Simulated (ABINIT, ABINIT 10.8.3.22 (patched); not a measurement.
# A GW chain in ABINIT: AlAs (F-43m)

Wanted: ground state, empty states, screening and self-energy for AlAs (F-43m).

Program: ABINIT 10.8.3.22 (patched build). Level of theory: LDA and many-body steps on it, plane waves. Results are calculated unless marked as measured.

**The experiments to reproduce.**

- Gap 3.018 eV: lowest direct gap at Gamma; earlier measurement quoted from literature, technique not stated; 300 K; bulk crystal (pure AlAs, literature value used as model input) (quoted in “Simultaneous Measurement of Mid-Infrared Refractive Indices in Thin-Film Heterostructures: Methodology and Results for GaAs/AlGaAs”, 2023, arxiv:2301.08293).

## Step 1: Set-up

It takes space group F-43m (No. 216, cubic). Conventional cell: a = 5.661 Å, b = 5.661 Å, c = 5.661 Å, α = 90.00°, β = 90.00°, γ = 90.00°. Nearest to Al lie 4 As at 2.45 Å. As has 4 Al at 2.45 Å nearest. Farther neighbours are not listed.

Coordinates:

```cif
data_structure
_symmetry_space_group_name_H-M 'P 1'
_symmetry_Int_Tables_number 1
_cell_length_a 4.0028
_cell_length_b 4.0028
_cell_length_c 4.0028
_cell_angle_alpha 60.000
_cell_angle_beta 60.000
_cell_angle_gamma 60.000
_cell_volume 45.35
loop_
_atom_site_label
_atom_site_type_symbol
_atom_site_fract_x
_atom_site_fract_y
_atom_site_fract_z
_atom_site_occupancy
Al1 Al 0.00000 0.00000 0.00000 1
As2 As 0.25000 0.25000 0.25000 1
```

The cell and positions come from the Crystallography Open Database and are kept as given unless a step says otherwise.

## Step 2: Ground state

This step: ABINIT 10.8.3.22 (patched build); DFT, LDA, plane waves, norm-conserving pseudopotentials.

The ground-state density comes first.

The input, run.abi:

```
acell 3*1.0 Angstrom
rprim 
  -0.000000000000 2.830400000000 2.830400000000
  2.830400000000 0.000000000000 2.830400000000
  2.830400000000 2.830400000000 0.000000000000
ntypat 2
znucl 13 33
natom 2
typat 1 2
xred 
  0.000000000000 0.000000000000 0.000000000000
  0.250000000000 0.250000000000 0.250000000000
pp_dirpath "pseudos"
pseudos "Al.upf, As.upf"
ecut 34
ngkpt 6 6 6
nshiftk 1
shiftk 0 0 0
kptopt 1
chksymbreak 0
nband 14
occopt 1
tolvrs 1e-10
nstep 60
prtwf 0
optforces 0
optstress 0
indata_prefix "in"
outdata_prefix "out"
tmpdata_prefix "tmp"
```

Started as:

```bash
$ abinit run.abi > log
```

Numbers of over 12 decimals in the logs are rounded to 6 here.

What it wrote:

```text
.Version 10.8.3.22 of ABINIT. v10.8.2 released Aug 2026.

 Symmetries : space group F-4 3 m (#216); Bravais cF (face-center cubic)
================================================================================
 Values of the parameters that define the memory need of the present run
     intxc =       0    ionmov =       0      iscf =       7    lmnmax =       6
     lnmax =       6     mgfft =      40  mpssoang =       3    mqgrid =    3001
     natom =       2  nloc_mem =       1    nspden =       1   nspinor =       1
    nsppol =       1      nsym =      24    n1xccc =    2501    ntypat =       2
    occopt =       1   xclevel =       1
-    mband =          14        mffmem =           1         mkmem =          16
       mpw =        2909          nfft =       64000          nkpt =          16
================================================================================
  Rough estimation (10% accuracy) of disk space for files :
================================================================================

--------------------------------------------------------------------------------
------------- Echo of variables that govern the present computation ------------
--------------------------------------------------------------------------------
 -outvars: echo values of preprocessed input variables --------
            acell      1.8897261259E+00  1.8897261259E+00  1.8897261259E+00 Bohr

      chksymbreak           0
             ecut      3.40000000E+01 Hartree
-          fftalg         112

              ixc       -1012
              kpt      0.00000000E+00  0.00000000E+00  0.00000000E+00
                       1.66666667E-01  0.00000000E+00  0.00000000E+00
                       3.33333333E-01  0.00000000E+00  0.00000000E+00
                       5.00000000E-01  0.00000000E+00  0.00000000E+00
                       1.66666667E-01  1.66666667E-01  0.00000000E+00
                       3.33333333E-01  1.66666667E-01  0.00000000E+00
                       5.00000000E-01  1.66666667E-01  0.00000000E+00
                      -3.33333333E-01  1.66666667E-01  0.00000000E+00
                      -1.66666667E-01  1.66666667E-01  0.00000000E+00
   [... 5 further rows ...]
                      -3.33333333E-01  3.33333333E-01  1.66666667E-01
                      -3.33333333E-01  5.00000000E-01  1.66666667E-01
         kptrlatt        6    0    0      0    6    0      0    0    6
          kptrlen      4.53850618E+01
P           mkmem          16
            natom           2
            nband          14
            ngfft          40      40      40
             nkpt          16
            nstep          60
             nsym          24
           ntypat           2
              occ      2.000000  2.000000  2.000000  2.000000  2.000000  2.000000
                       2.000000  2.000000  2.000000  0.000000  0.000000  0.000000
                       0.000000  0.000000
        optforces           0
        optstress           0
            prtwf           0
            rprim     -0.0000000000E+00  2.8304000000E+00  2.8304000000E+00
[...]
spgroup         216

           tolvrs      1.00000000E-10

             xred      0.0000000000E+00  0.0000000000E+00  0.0000000000E+00
[...]
znucl       13.00000   33.00000

================================================================================

 chkinp: Checking input parameters for consistency.

================================================================================
== DATASET  1 ==================================================================
-   mpi_nproc: 1, omp_nthreads: -1 (-1 if OMP is not activated)

--- !DatasetInfo
iteration_state: {dtset: 1, }
dimensions: {natom: 2, nkpt: 16, mband: 14, nsppol: 1, nspinor: 1, nspden: 1, mpw: 2909, }
cutoff_energies: {ecut:  34.0, pawecutdg:  -1.0, }
electrons: {nelect:   1.80000000E+01, charge:   0.00000000E+00, occopt:   1.00000000E+00, tsmear:   1.00000000E-02, }

 Real(R)+Recip(G) space primitive vectors, cartesian coordinates (Bohr,Bohr^-1):
 R(1)=  0.0000000  5.3486808  5.3486808  G(1)= -0.0934810  0.0934810  0.0934810
 R(2)=  5.3486808  0.0000000  5.3486808  G(2)=  0.0934810 -0.0934810  0.0934810
 R(3)=  5.3486808  5.3486808  0.0000000  G(3)=  0.0934810  0.0934810 -0.0934810
 Unit cell volume ucvol=  3.0603426E+02 bohr^3
 Angles (23,13,12)=  6.00000000E+01  6.00000000E+01  6.00000000E+01 degrees

 getcut: wavevector=  0.0000  0.0000  0.0000  ngfft=  40  40  40
         ecut(hartree)=     34.000   => boxcut(ratio)=   2.01462

--- Pseudopotential description ------------------------------------------------
- Al Generated using ONCVPSP code by D. R. Hamann
- 13.00000   3.00000  180309                  znucl, zion, pspdat
12 -1012 2 -1 1854                            pspcod,pspxc,lmax,lloc,mmax
     nproj     2     2     2
  pspatm : epsatm=    0.57439143
         --- l  ekb(1:nproj) -->
[...]
pspatm: atomic psp has been read  and splines computed

- As Generated using ONCVPSP code by D. R. Hamann
- 33.00000  15.00000  180309                  znucl, zion, pspdat
12 -1012 2 -1 1326                            pspcod,pspxc,lmax,lloc,mmax
     nproj     2     2     2
  pspatm : epsatm=   28.05037194
         --- l  ekb(1:nproj) -->
[...]
2   -9.901684   -4.018623
 pspatm: atomic psp has been read  and splines computed

   5.15245741E+02                                ecore*ucvol(ha*bohr**3)
--------------------------------------------------------------------------------

_setup2: Arith. and geom. avg. npw (full set) are    2900.005    2899.988

================================================================================

--- !BeginCycle
iteration_state: {dtset: 1, }
solver: {iscf: 7, nstep: 60, nline: 4, wfoptalg: 0, }
tolerances: {tolvrs: 1.00E-10, }

     iter   Etot(hartree)      deltaE(h)  residm     vres2
 ETOT  1  -107.46170568116    -1.075E+02 1.423E+00 2.177E+01
 ETOT  2  -108.35627685261    -8.946E-01 5.245E-02 3.720E+01
 ETOT  3  -108.36269989926    -6.423E-03 8.683E-03 6.991E+00
 ETOT  4  -108.36414795228    -1.448E-03 4.280E-03 2.029E-02
 ETOT  5  -108.36415183941    -3.887E-06 3.374E-03 2.601E-03
 ETOT  6  -108.36415220582    -3.664E-07 1.154E-03 6.093E-04
 ETOT  7  -108.36415231861    -1.128E-07 1.252E-03 8.411E-06
 ETOT  8  -108.36415232016    -1.559E-09 2.823E-04 3.489E-08
 ETOT  9  -108.36415232018    -1.435E-11 2.588E-04 1.782E-10
 ETOT 10  -108.36415232018     2.501E-12 5.482E-05 4.197E-13

 At SCF step   10       vres2   =  4.20E-13 < tolvrs=  1.00E-10 =>converged.

--- !ResultsGS
iteration_state: {dtset: 1, }
comment   : Summary of ground state results
lattice_vectors:
- [ -0.0000000,   5.3486808,   5.3486808, ]
- [  5.3486808,   0.0000000,   5.3486808, ]
- [  5.3486808,   5.3486808,   0.0000000, ]
lattice_lengths: [   7.56418,    7.56418,    7.56418, ]
lattice_angles: [ 60.000,  60.000,  60.000, ] # degrees, (23, 13, 12)
lattice_volume:   3.0603426E+02
convergence: {deltae:  2.501E-12, res2:  4.197E-13, residm:  5.482E-05, diffor:  0.000E+00, }
etotal    :  -1.08364152E+02
entropy   :   0.00000000E+00
fermie    :   1.36295806E-01
cartesian_stress_tensor: null
pressure_GPa: null
xred      :
- [  0.0000E+00,   0.0000E+00,   0.0000E+00, Al]
- [  2.5000E-01,   2.5000E-01,   2.5000E-01, As]
cartesian_forces: null
force_length_stats: {min: null, max: null, mean: null, }

 Integrated electronic density in atomic spheres:
 ------------------------------------------------
 Atom  Sphere_radius  Integrated_density
    1        2.00000          0.89766213
    2        2.00000         12.43672547
================================================================================

 ----iterations are completed or convergence reached----

 Mean square residual over all n,k,spin=   37.836E-08; max=  54.819E-06
 reduced coordinates (array xred) for    2 atoms
       0.000000000000      0.000000000000      0.000000000000
       0.250000000000      0.250000000000      0.250000000000
 rms dE/dt=  0.0000E+00; max dE/dt=  0.0000E+00; dE/dt below (all hartree)
    1       0.000000000000      0.000000000000      0.000000000000
    2       0.000000000000      0.000000000000      0.000000000000

 cartesian coordinates (angstrom) at end:
    1      0.000000     0.000000     0.000000
    2      1.415200     1.415200     1.415200
 length scales=  1.889726125908  1.889726125908  1.889726125908 bohr
              =  1.000000000000  1.000000000000  1.000000000000 angstroms
 prteigrs : about to open file out_EIG
 Fermi (or HOMO) energy (hartree) =   0.13630   Average Vxc (hartree)=  -0.35131
 Eigenvalues (hartree) for nkpt=  16  k points:
 kpt#   1, nband= 14, wtk=  0.00463, kpt=  0.0000  0.0000  0.0000 (reduced coord)
  -1.13540   -1.13540   -1.13540   -1.13497   -1.13497   -0.30167    0.13630    0.13630
   0.13630    0.20372    0.29299    0.29299    0.29299    0.45382
 prteigrs : prtvol=0 or 1, do not print more k-points.

--- !EnergyTerms
iteration_state     : {dtset: 1, }
comment             : Components of total free energy in Hartree
kinetic             :  7.68045995159484E+01
hartree             :  3.74650109435328E+01
xc                  : -2.44878598187594E+01
Ewald energy        : -5.35193629854688E+01
psp_core            :  1.68362112340725E+00
local_psp           : -9.59838251924781E+01
non_local_psp       : -5.03263359063585E+01
total_energy        : -1.08364152320176E+02
total_energy_eV     : -2.94873880400264E+03
band_energy         : -1.16408671593748E+01

== END DATASET(S) ==============================================================
================================================================================

 -outvars: echo values of variables after computation  --------
           etotal     -1.0836415232E+02
            nband          14
             nkpt          16
          spgroup         216
 [... the other variables as echoed above ...]

 Calculation completed.
```

Elapsed: 36 s, on 1 MPI rank of Intel Xeon Platinum 8259CL at 2.50GHz (Skylake/Cascade Lake), shared host; peak memory 0.08 GiB.

This step gave:

```
total energy               : -2948.7388 eV
gap                        : 1.351 eV
k of the valence top       : 0, 0, 0
k of the conduction bottom : 0.5, 0.5, 0
least direct gap           : 1.835 eV
```

The gap is indirect, with the least direct gap 0.48 eV higher.

(Part 1 of 3 ends here.)

[Paths, hosts, dates, memory and timing lines, banners, echoed tables and standing remarks are left out of the program output.]

[Logs are printed without paths, hosts, clocks, repeated set-up lines and the standing remarks that a program may print on its own settings, such as how far it seeks lower states.]

[Runs of the session that timed out or met a known fault of the program may be left out.]

[Hosts, paths, dates, database ids (printed as entryN), source tags and the programs' standing remarks are cut or masked in the printed files.]

[G0W0 gaps are taken among the corrected bands and points alone; a level outside them can change the order at an edge.]

[Where the unnamed code stands beside ABINIT at settings called matched, ABINIT's density can come from a denser mesh and the files from another edition; pairs whose starting gaps differed by over 0.03 eV were left out, so agreement reads better than it is.]
